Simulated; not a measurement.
**AlN (F-43m): Si_Al, q = +1**

Aim: the structure, spin and electronic states of Si_Al in AlN (F-43m) with charge +1. The model is a cell of 54 host atoms with 1 Al taken out and 1 Si put in.

Main program and level: unnamed code; plane-wave PAW DFT, r2SCAN; relaxation and single points of a defect supercell at fixed charge in a uniform background.

## 1. Set-up

The cell holds 54 atoms: 26 Al, 27 N and 1 Si. Cell: a = 9.269 Å, b = 9.269 Å, c = 9.269 Å, α = 60.0°, β = 60.0°, γ = 60.0°. It derives from AlN (space group F-43m). Nearest the centre at fractional (0.333, 0.667, 0.667): Si35 at 0.00 Å, N34 at 1.89 Å, N30 at 1.89 Å, N18 at 1.89 Å, N36 at 1.89 Å, Al23 at 3.09 Å, Al31 at 3.09 Å, Al5 at 3.09 Å. The cell carries charge +1.

Coordinates:

```xyz
54
Lattice="0.0000 6.5542 6.5542 6.5542 0.0000 6.5542 6.5542 6.5542 0.0000" Properties=species:S:1:pos:R:3 pbc="T T T"
Al    0.0000    0.0000    0.0000
N     1.0924    1.0924    1.0924
Al    2.1847    2.1847    0.0000
N     3.2771    3.2771    1.0924
Al    4.3695    4.3695    0.0000
N     5.4618    5.4618    1.0924
Al    2.1847    0.0000    2.1847
N     3.2771    1.0924    3.2771
Al    4.3695    2.1847    2.1847
N     5.4618    3.2771    3.2771
Al    6.5542    4.3695    2.1847
N     7.6466    5.4618    3.2771
Al    4.3695    0.0000    4.3695
N     5.4618    1.0924    5.4618
Al    6.5542    2.1847    4.3695
N     7.6466    3.2771    5.4618
Al    8.7389    4.3695    4.3695
N     9.8313    5.4618    5.4618
Al    0.0000    2.1847    2.1847
N     1.0924    3.2771    3.2771
Al    2.1847    4.3695    2.1847
N     3.2771    5.4618    3.2771
Al    4.3695    6.5542    2.1847
N     5.4618    7.6466    3.2771
Al    2.1847    2.1847    4.3695
N     3.2771    3.2771    5.4618
Al    4.3695    4.3695    4.3695
N     5.4618    5.4618    5.4618
Al    6.5542    6.5542    4.3695
N     7.6466    7.6466    5.4618
Al    4.3695    2.1847    6.5542
N     5.4618    3.2771    7.6466
Al    6.5542    4.3695    6.5542
N     7.6466    5.4618    7.6466
Si    8.7389    6.5542    6.5542
N     9.8313    7.6466    7.6466
Al    0.0000    4.3695    4.3695
N     1.0924    5.4618    5.4618
Al    2.1847    6.5542    4.3695
N     3.2771    7.6466    5.4618
Al    4.3695    8.7389    4.3695
N     5.4618    9.8313    5.4618
Al    2.1847    4.3695    6.5542
N     3.2771    5.4618    7.6466
Al    4.3695    6.5542    6.5542
N     5.4618    7.6466    7.6466
Al    6.5542    8.7389    6.5542
N     7.6466    9.8313    7.6466
Al    4.3695    4.3695    8.7389
N     5.4618    5.4618    9.8313
Al    6.5542    6.5542    8.7389
N     7.6466    7.6466    9.8313
Al    8.7389    8.7389    8.7389
N     9.8313    9.8313    9.8313
```

Known beforehand: the electronic dielectric constant, 4.64, and the static one, 8.51, computed on the host (DFPT, PBEsol, on the r2SCAN cell), and a cell off the functional's own equilibrium shifts the ionic part.

The cell's shortest repeat is 9.3 Å.

## 2. Geometry, r2SCAN

Random displacements of about 0.05 Å break the site symmetry at the start, so that the relaxation can reach a distorted minimum if there is one. Forces are taken at one point at (¼, ¼, ¼). The cell holds 1 electron fewer than the neutral one, with a uniform background that keeps it neutral on the whole.

Contents of qp1.relax/input.yaml:

```yaml
crystal:
  lattice:
    - [0.0, 6.55418986, 6.55418986]
    - [6.55418986, 0.0, 6.55418986]
    - [6.55418986, 6.55418986, 0.0]
  atoms:
    - { symbol: Al, position: [0.0, 0.0, 0.0] }
    - { symbol: "N", position: [0.08333333, 0.08333333, 0.08333333] }
    - { symbol: Al, position: [0.0, 0.0, 0.33333333] }
    - { symbol: "N", position: [0.08333333, 0.08333333, 0.41666667] }
    - { symbol: Al, position: [0.0, 0.0, 0.66666667] }
    - { symbol: "N", position: [0.08333333, 0.08333333, 0.75] }
    - { symbol: Al, position: [0.0, 0.33333333, 0.0] }
    - { symbol: "N", position: [0.08333333, 0.41666667, 0.08333333] }
    - { symbol: Al, position: [0.0, 0.33333333, 0.33333333] }
    - { symbol: "N", position: [0.08333333, 0.41666667, 0.41666667] }
    - { symbol: Al, position: [0.0, 0.33333333, 0.66666667] }
    - { symbol: "N", position: [0.08333333, 0.41666667, 0.75] }
    - { symbol: Al, position: [0.0, 0.66666667, 0.0] }
    - { symbol: "N", position: [0.08333333, 0.75, 0.08333333] }
    - { symbol: Al, position: [0.0, 0.66666667, 0.33333333] }
    - { symbol: "N", position: [0.08333333, 0.75, 0.41666667] }
    - { symbol: Al, position: [0.0, 0.66666667, 0.66666667] }
    - { symbol: "N", position: [0.08333333, 0.75, 0.75] }
    - { symbol: Al, position: [0.33333333, 0.0, 0.0] }
    - { symbol: "N", position: [0.41666667, 0.08333333, 0.08333333] }
    - { symbol: Al, position: [0.33333333, 0.0, 0.33333333] }
    - { symbol: "N", position: [0.41666667, 0.08333333, 0.41666667] }
    - { symbol: Al, position: [0.33333333, 0.0, 0.66666667] }
    - { symbol: "N", position: [0.41666667, 0.08333333, 0.75] }
    - { symbol: Al, position: [0.33333333, 0.33333333, 0.0] }
    - { symbol: "N", position: [0.41666667, 0.41666667, 0.08333333] }
    - { symbol: Al, position: [0.33333333, 0.33333333, 0.33333333] }
    - { symbol: "N", position: [0.41666667, 0.41666667, 0.41666667] }
    - { symbol: Al, position: [0.33333333, 0.33333333, 0.66666667] }
    - { symbol: "N", position: [0.41666667, 0.41666667, 0.75] }
    - { symbol: Al, position: [0.33333333, 0.66666667, 0.0] }
    - { symbol: "N", position: [0.41666667, 0.75, 0.08333333] }
    - { symbol: Al, position: [0.33333333, 0.66666667, 0.33333333] }
    - { symbol: "N", position: [0.41666667, 0.75, 0.41666667] }
    - { symbol: Si, position: [0.33333333, 0.66666667, 0.66666667] }
    - { symbol: "N", position: [0.41666667, 0.75, 0.75] }
    - { symbol: Al, position: [0.66666667, 0.0, 0.0] }
    - { symbol: "N", position: [0.75, 0.08333333, 0.08333333] }
    - { symbol: Al, position: [0.66666667, 0.0, 0.33333333] }
    - { symbol: "N", position: [0.75, 0.08333333, 0.41666667] }
    - { symbol: Al, position: [0.66666667, 0.0, 0.66666667] }
    - { symbol: "N", position: [0.75, 0.08333333, 0.75] }
    - { symbol: Al, position: [0.66666667, 0.33333333, 0.0] }
    - { symbol: "N", position: [0.75, 0.41666667, 0.08333333] }
    - { symbol: Al, position: [0.66666667, 0.33333333, 0.33333333] }
    - { symbol: "N", position: [0.75, 0.41666667, 0.41666667] }
    - { symbol: Al, position: [0.66666667, 0.33333333, 0.66666667] }
    - { symbol: "N", position: [0.75, 0.41666667, 0.75] }
    - { symbol: Al, position: [0.66666667, 0.66666667, 0.0] }
    - { symbol: "N", position: [0.75, 0.75, 0.08333333] }
    - { symbol: Al, position: [0.66666667, 0.66666667, 0.33333333] }
    - { symbol: "N", position: [0.75, 0.75, 0.41666667] }
    - { symbol: Al, position: [0.66666667, 0.66666667, 0.66666667] }
    - { symbol: "N", position: [0.75, 0.75, 0.75] }
  host:
    repeats: [3, 3, 3]
    atoms:
      - { symbol: Al, position: [0.0, 0.0, 0.0] }
      - { symbol: "N", position: [0.25, 0.25, 0.25] }
total_charge: 1
basis:
  ecutwfc: 500
  xc_grid: 2
hamiltonian:
  xc: r2scan
  pseudopotentials: { kind: paw, paw: { folder: soft_1 } }
kpoints:
  mp_grid: { grid: [1, 1, 1], shift: [0.25, 0.25, 0.25] }
scf:
  occupations: { method: fixed }
  max_iter: 100
output:
  forces: true
  charged_corrections:
    epsilon: 4.64
    static_epsilon: 8.51
    defect_position: [0.333333, 0.666667, 0.666667]
relax:
  f_tol: 0.02
  max_steps: 80
  random_displacement: { amplitude: 0.05, seed: 63 }
checkpoint:
  write: "../qp1.relax.run"
  compress: false
  write_wavefunctions: true
  write_every: 100000
```

Started as:

```console
$ dft run input.yaml --threads 4 --pin off --max-ram 7536MiB --backend cpu --events-out ev --progress --plain --runs-dir out
```

Numbers of over 12 decimals in the logs are rounded to 6 here.

The program printed:

```text
[... repeated set-up lines and file paths are left out, and long positions are rounded to six places ...]
Engine: dft, aarch64-unknown-linux-gnu
Pseudopotentials: kind: paw
Pseudopotential: Al, paw, valence charge 3, recommended cutoff 500 eV (meta_gga), soft_1/Al.paw
Pseudopotential: N, paw, valence charge 5, recommended cutoff 500 eV (meta_gga), soft_1/N.paw
Pseudopotential: Si, paw, valence charge 4, recommended cutoff 500 eV (meta_gga), soft_1/Si.paw
Functional definition: r2SCAN
  parameter k0 = 0.174
  parameter k1 = 0.065
  parameter a1 = 4.9479
  exchange = r2scan_x(k0 = k0, k1 = k1, a1 = a1)
  correlation = r2scan_c
Crystal: 54 atoms, lattice volume = 563.102 Å³
Basis set: ecut = 500 eV, 14331 PW (Γ), exchange–correlation on 144×144×144 points (8 copies of the dense FFT grid, shifted against one another)
Bands: 162, of which v1, the nominal top of the filled ones, is band 108 counted from 1 (107 counted from 0)
Symmetry: 1 space group operations
k-points: 1
Non-local potential: Al, projectors of the file, l = 0: 2, l = 1: 2, l = 2: 1
Non-local potential: N, projectors of the file, l = 0: 2, l = 1: 2, l = 2: 1
Non-local potential: Si, projectors of the file, l = 0: 2, l = 1: 2, l = 2: 1
PAW form: soft (Blöchl's): semilocal exchange-correlation on the pseudo side does not see the compensation charge
PAW frozen core: Al, regenerated for the run's functional (the file was generated under x = pbe(κ = 0.804, μ = 0.219515), c = pbe(β = 0.066725))
PAW frozen core: N, regenerated for the run's functional (the file was generated under x = pbe(κ = 0.804, μ = 0.219515), c = pbe(β = 0.066725))
PAW frozen core: Si, regenerated for the run's functional (the file was generated under x = pbe(κ = 0.804, μ = 0.219515), c = pbe(β = 0.066725))
PAW one-centre angular grid: Al, 302 points (default); XC on 160 Gauss nodes
PAW one-centre angular grid: N, 302 points (default); XC on 160 Gauss nodes
PAW one-centre angular grid: Si, 302 points (default); XC on 160 Gauss nodes
Initial density: superposition of atomic densities (chi_scale 0.1, normalization cell, long waves kept (reshape's long-wave potential 0.03 eV rms))
Initial wavefunctions: pseudopotential atomic-orbital guess
Functional: x = r2scan, c = r2scan; τ floored in thin density (d = 2e-4 eV/Å³)
SCF iter   1: F=—  HF=-25203.085172 eV  |F-HF|=—  |Δ(HF+E_count)|=         —  Δρ=1.41e-1  dr2=1.40e2  dr2_τ=1.54e1  ethr=3.10e-3  ⟨swp⟩=5.0  Hψ=536  notcnv=0  defer=50
preconditioner: auto → Resta (q_TF=auto, 2.326 Å⁻¹)  ε∞=3.2  [insulator: Δε(μ)=5.925 eV  Ē_g=15.337 eV  n_scr=112 (ndim 8)  ℏωp=23.0 eV  f_vac=0.000  ε∞_Penn≈3.2]
SCF iter   2: F=—  HF=-25167.900238 eV  |F-HF|=—  |Δ(HF+E_count)|=    3.52e1  Δρ=4.84e-2  dr2=9.17e0  dr2_τ=3.06e0  ethr=3.10e-3  ⟨swp⟩=3.0  Hψ=326  notcnv=0  defer=50
SCF iter   3: F=—  HF=-25170.514364 eV  |F-HF|=—  |Δ(HF+E_count)|=    2.61e0  Δρ=2.49e-2  dr2=2.24e0  dr2_τ=1.18e-1  ethr=3.10e-3  ⟨swp⟩=3.0  Hψ=255  notcnv=0  defer=50
SCF iter   4: F=—  HF=-25170.799886 eV  |F-HF|=—  |Δ(HF+E_count)|=   2.86e-1  Δρ=2.42e-3  dr2=2.60e-2  dr2_τ=3.31e-3  ethr=1.04e-3  ⟨swp⟩=3.0  Hψ=223  notcnv=0  defer=50
SCF iter   5: F=—  HF=-25170.800544 eV  |F-HF|=—  |Δ(HF+E_count)|=   6.58e-4  Δρ=9.75e-4  dr2=4.99e-3  dr2_τ=8.50e-4  ethr=1.20e-5  ⟨swp⟩=3.0  Hψ=259  notcnv=0  defer=52
SCF iter   6: F=—  HF=-25170.799730 eV  |F-HF|=—  |Δ(HF+E_count)|=   8.13e-4  Δρ=2.26e-4  dr2=3.18e-4  dr2_τ=2.31e-5  ethr=2.31e-6  ⟨swp⟩=2.0  Hψ=222  notcnv=0  defer=52
SCF iter   7: F=—  HF=-25170.799799 eV  |F-HF|=—  |Δ(HF+E_count)|=   6.82e-5  Δρ=5.61e-5  dr2=1.50e-5  dr2_τ=2.05e-6  ethr=1.47e-7  ⟨swp⟩=2.0  Hψ=222  notcnv=0  defer=52
SCF iter   8: F=-25170.799798 eV  HF=-25170.799800 eV  |F-HF|=2.51e-6  |Δ(HF+E_count)|=   1.59e-6  Δρ=2.76e-5  dr2=3.89e-6  dr2_τ=6.77e-7  ethr=4.63e-9  ⟨swp⟩=4.0  Hψ=456  notcnv=0
SCF 1 converged in 8 iterations: F = -25170.799798 eV  dr2 = 3.89e-6
  greatest PAW one-centre occupation: 0.798 electrons in one spin orbital (limit 2), on the N atom at site 5 (counted from 0), in its partial waves of l = 0
relax step   1: F+E_penalty+E_count = -25170.79979777 eV  Δ(F+E_penalty+E_count) = +0.000e0 eV  max|allowed force component| = 2.264e0 eV/Å  Δτ_max = 0.0000 Å  (8 SCF iters, dr2 threshold 1.00e-5 eV, accepted)
[... the SCF cycles and remarks between the steps are left out from here to the last step ...]
relax step   2: F+E_penalty+E_count = -25172.14185771 eV  Δ(F+E_penalty+E_count) = -1.342e0 eV  max|allowed force component| = 1.220e0 eV/Å  Δτ_max = 0.0680 Å  (5 SCF iters, dr2 threshold 1.00e-4 eV, accepted)
relax step   3: F+E_penalty+E_count = -25172.68800353 eV  Δ(F+E_penalty+E_count) = -5.461e-1 eV  max|allowed force component| = 1.265e-1 eV/Å  Δτ_max = 0.0529 Å  (5 SCF iters, dr2 threshold 9.30e-5 eV, accepted)
relax step   4: F+E_penalty+E_count = -25172.69066630 eV  Δ(F+E_penalty+E_count) = -2.663e-3 eV  max|allowed force component| = 1.610e-2 eV/Å  Δτ_max = 0.0073 Å  (5 SCF iters, dr2 threshold 1.00e-6 eV, accepted)
iter 1 solved again at ethr=9.82e-11 eV; its pass at ethr=3.10e-3 eV (dr2=2.12e-7 eV) is discarded
SCF iter   1: F=—  HF=-25172.690666 eV  |F-HF|=—  |Δ(HF+E_count)|=         —  Δρ=6.58e-6  dr2=2.12e-7  dr2_τ=1.55e-8  ethr=9.82e-11  ⟨swp⟩=1.0  Hψ=382  notcnv=0  defer=50
SCF iter   2: F=-25172.690666 eV  HF=-25172.690666 eV  |F-HF|=1.62e-8  |Δ(HF+E_count)|=   1.34e-8  Δρ=3.55e-6  dr2=6.03e-8  dr2_τ=2.90e-9  ethr=4.63e-11  ⟨swp⟩=2.0  Hψ=462  notcnv=0
SCF 5 converged in 2 iterations: F = -25172.690666 eV  dr2 = 6.03e-8
relax step   5: F+E_penalty+E_count = -25172.69066634 eV  Δ(F+E_penalty+E_count) = -4.263e-8 eV  max|allowed force component| = 1.612e-2 eV/Å  Δτ_max = 0.0000 Å  (2 SCF iters, accepted)
NSCF: frozen V_eff on 1 k-points
the band table was solved once a step of the walk had ended and its energy, with any forces and stress, was formed, with the checks that follow a solve (971 applications of the Hamiltonian). They found nothing against the state; [...]
iter 1 solved again at ethr=2.79e-11 eV; its pass at ethr=3.10e-3 eV (dr2=6.03e-8 eV) is discarded
SCF iter   1: F=—  HF=-25172.690666 eV  |F-HF|=—  |Δ(HF+E_count)|=         —  Δρ=3.55e-6  dr2=6.03e-8  dr2_τ=2.90e-9  ethr=2.79e-11  ⟨swp⟩=1.0  Hψ=453  notcnv=0
SCF iter   2: F=-25172.690666 eV  HF=-25172.690666 eV  |F-HF|=7.83e-9  |Δ(HF+E_count)|=   1.41e-8  Δρ=2.24e-6  dr2=2.41e-8  dr2_τ=5.45e-10  ethr=2.79e-11  ⟨swp⟩=3.0  Hψ=342  notcnv=0
SCF 6 converged in 2 iterations: F = -25172.690666 eV  dr2 = 2.41e-8
NSCF: frozen V_eff on 1 k-points
the band table was solved once a step of the walk had ended and its energy, with any forces and stress, was formed, with the checks that follow a solve (645 applications of the Hamiltonian). They found nothing against the state; [...]
SCF converged after 2 iterations
Free energy (F): -25172.690666 eV
Harris-Foulkes:  -25172.690666 eV  (|F-HF|=7.83e-9)
Internal energy: -25172.690666 eV  (E = F + TS)
E sigma→0 (E₀):  -25172.690666 eV
Fermi energy:    6.749535 eV
--- Per-component energies (eV) ---
  E_band       = 314.006278
  E_kinetic    = 4267.129693
  E_local      = -5711.855226  (includes V_loc(G=0)·N_el)
  E_nonlocal   = 1181.989958
  E_hartree    = 2127.182072
  E_xc         = -2606.175502
  E_vxc        = -3186.316637  (∫ρ·V_xc dr)
  E_paw        = -16376.345261  (= ΣΔE_a)
  E_vpaw       = -661.030862  (= ΣTr[D̂ρ^β])
  E_aug_tail   = -0.000158  (compensation charges beyond the density's cutoff)
  E_vtau       = 169.725158  (kinetic-family band-sum trace: ∫τ·v_τ [+ j·A + Jᵃ·Aᵃ] dr)
  E_ewald      = -8052.178750
  E_core_change = -2.437493  (= ΣΔE_core)
  E_smearing   = -0.000000  (= −TS)
  E_closure    = -0.000000  (closes the sum)
  E_deformation_potential = 17.202000  (in the stress; not in F)
  Σ components = -25172.690666   (vs F -25172.690666, Δ=0.00e0)
--- Forces (eV/Å), atoms counted from 1 ---
  atom   1  Al     0.00887744    -0.00244788    -0.00014240
  atom   2  N     -0.00614438     0.00027171     0.00352679
  [... 2 atoms left out ...]
  atom   5  Al     0.00501882    -0.00244579    -0.00774795
  [... 7 atoms left out ...]
  atom  13  Al    -0.00140112    -0.00042260     0.00189180
  [... 4 atoms left out ...]
  atom  18  N     -0.00446857     0.00500550     0.00376320
  [... 4 atoms left out ...]
  atom  23  Al    -0.00087713    -0.00129461    -0.00249781
  [... 6 atoms left out ...]
  atom  30  N      0.00441293    -0.00319562     0.01634671
  atom  31  Al    -0.00358360    -0.00147069     0.00159174
  [... 2 atoms left out ...]
  atom  34  N      0.01067358     0.01017847    -0.00501550
  atom  35  Si    -0.01097081    -0.00314902    -0.00810800
  atom  36  N      0.00276319     0.00419341     0.00800769
  [... 16 atoms left out ...]
  atom  53  Al     0.00476571     0.00010405     0.00192355
  [... 1 atom left out ...]
  max |Σ_I F_I| component: 1.15e-2 eV/Å
--- Charged-cell corrections in eV (Makov–Payne, q = +1.000 e, ε = 8.510) ---
  F (periodic)     = -25172.690666  (uncorrected; the corrections below are reported, never added to it)
  E_corr1          = +0.295917  (monopole, q²α_M/2εL)
  F Makov-Payne    = -25172.394750  (F + E_corr1; no measured alignment; for a localised charge, not one spread in a band: unchecked)
  no potential alignment in this run, which stands beside a crystal: run the host's input off dft write-host-input, and read the two finished runs by dft place-levels (neither reads a slab, a wire or a sheet, whose cell leaves a vacuum)
--- Band table (eV) ---
  k-point 0: bands = ["-9.2654", "-8.4228", "-7.9775", "-7.8271", [... 154 left out ...] "17.8449", "17.8456", "18.5426", "18.5449"]
--- Relaxed structure (5 steps of the walk, 5 accepted, 0 SCFs on fresh bases) ---
  F+E_penalty+E_count = -25172.69066634 eV   max|allowed force component| = 1.612e-2 eV/Å
  atoms:
    - { symbol: Al, position: [-0.000823, 0.000169, 0.000669] }
    - { symbol: N, position: [0.083137, 0.083239, 0.083729] }
    [... 2 atoms left out ...]
    - { symbol: Al, position: [0.000584, 0.001773, 0.665326] }
    [... 7 atoms left out ...]
    - { symbol: Al, position: [0.000494, 0.664847, 0.002309] }
    [... 4 atoms left out ...]
    - { symbol: N, position: [0.097606, 0.745127, 0.745627] }
    [... 4 atoms left out ...]
    - { symbol: Al, position: [0.331479, 0.001856, 0.665329] }
    [... 6 atoms left out ...]
    - { symbol: N, position: [0.411713, 0.430989, 0.745638] }
    - { symbol: Al, position: [0.331449, 0.664854, 0.002359] }
    [... 2 atoms left out ...]
    - { symbol: N, position: [0.411718, 0.745112, 0.431479] }
    - { symbol: Si, position: [0.332989, 0.666425, 0.666906] }
    - { symbol: N, position: [0.411579, 0.744997, 0.745525] }
    [... 16 atoms left out ...]
    - { symbol: Al, position: [0.668447, 0.664868, 0.665328] }
    [... 1 atom left out ...]
```

Wall time 44 s (4 threads of Arm Neoverse V1, shared host); peak memory 1.2 GiB.

Step by step:

```csv
step,energy less that of the first step (eV),largest force component (eV/Å)
1,0.0000,2.2639
2,-1.3421,1.2201
3,-1.8882,0.1265
4,-1.8909,0.0161
5,-1.8909,0.0161
```

The atoms that moved most (Å, from the sites as typed, ahead of the random displacement, the mean shift of all atoms taken out):

```csv
atom,dx,dy,dz,length
N18,-0.061,0.065,0.065,0.110
N34,0.065,0.065,-0.061,0.110
N30,0.065,-0.061,0.064,0.110
N36,-0.063,-0.063,-0.063,0.109
Al17,-0.022,-0.005,-0.005,0.023
Al33,-0.005,-0.005,-0.022,0.023
Al29,-0.005,-0.022,-0.005,0.023
Al31,0.003,0.003,-0.021,0.022
```

The largest force component ends at 0.0161 eV/Å, within the tolerance of 0.02 eV/Å. The energy fell by 1.89 eV, counted from the randomly displaced start.

Neighbours of Si35 at the end:

```csv
atom,distance (Å)
N18,1.781
N34,1.782
N30,1.782
N36,1.784
Al5,3.095
Al23,3.095
Al53,3.095
Al25,3.095
Al31,3.095
Al51,3.095
Al21,3.095
Al13,3.095
Al29,3.096
Al47,3.096
Al33,3.096
Al17,3.096
```

[end of part 1 of 2]

[Logs are printed without paths, hosts, clocks, repeated set-up lines and the standing remarks that a program may print on its own settings, such as how far it seeks lower states.]

[Hosts, paths, dates, database ids (printed as entryN), source tags and the programs' standing remarks are cut or masked in the printed files.]

[A defect's name tells the site on which it was built; relaxed atoms can leave that site.]

[For some hosts the program warned that the k-mesh of the response run may be too coarse for force constants and the static dielectric constant; such warnings are not shown here.]
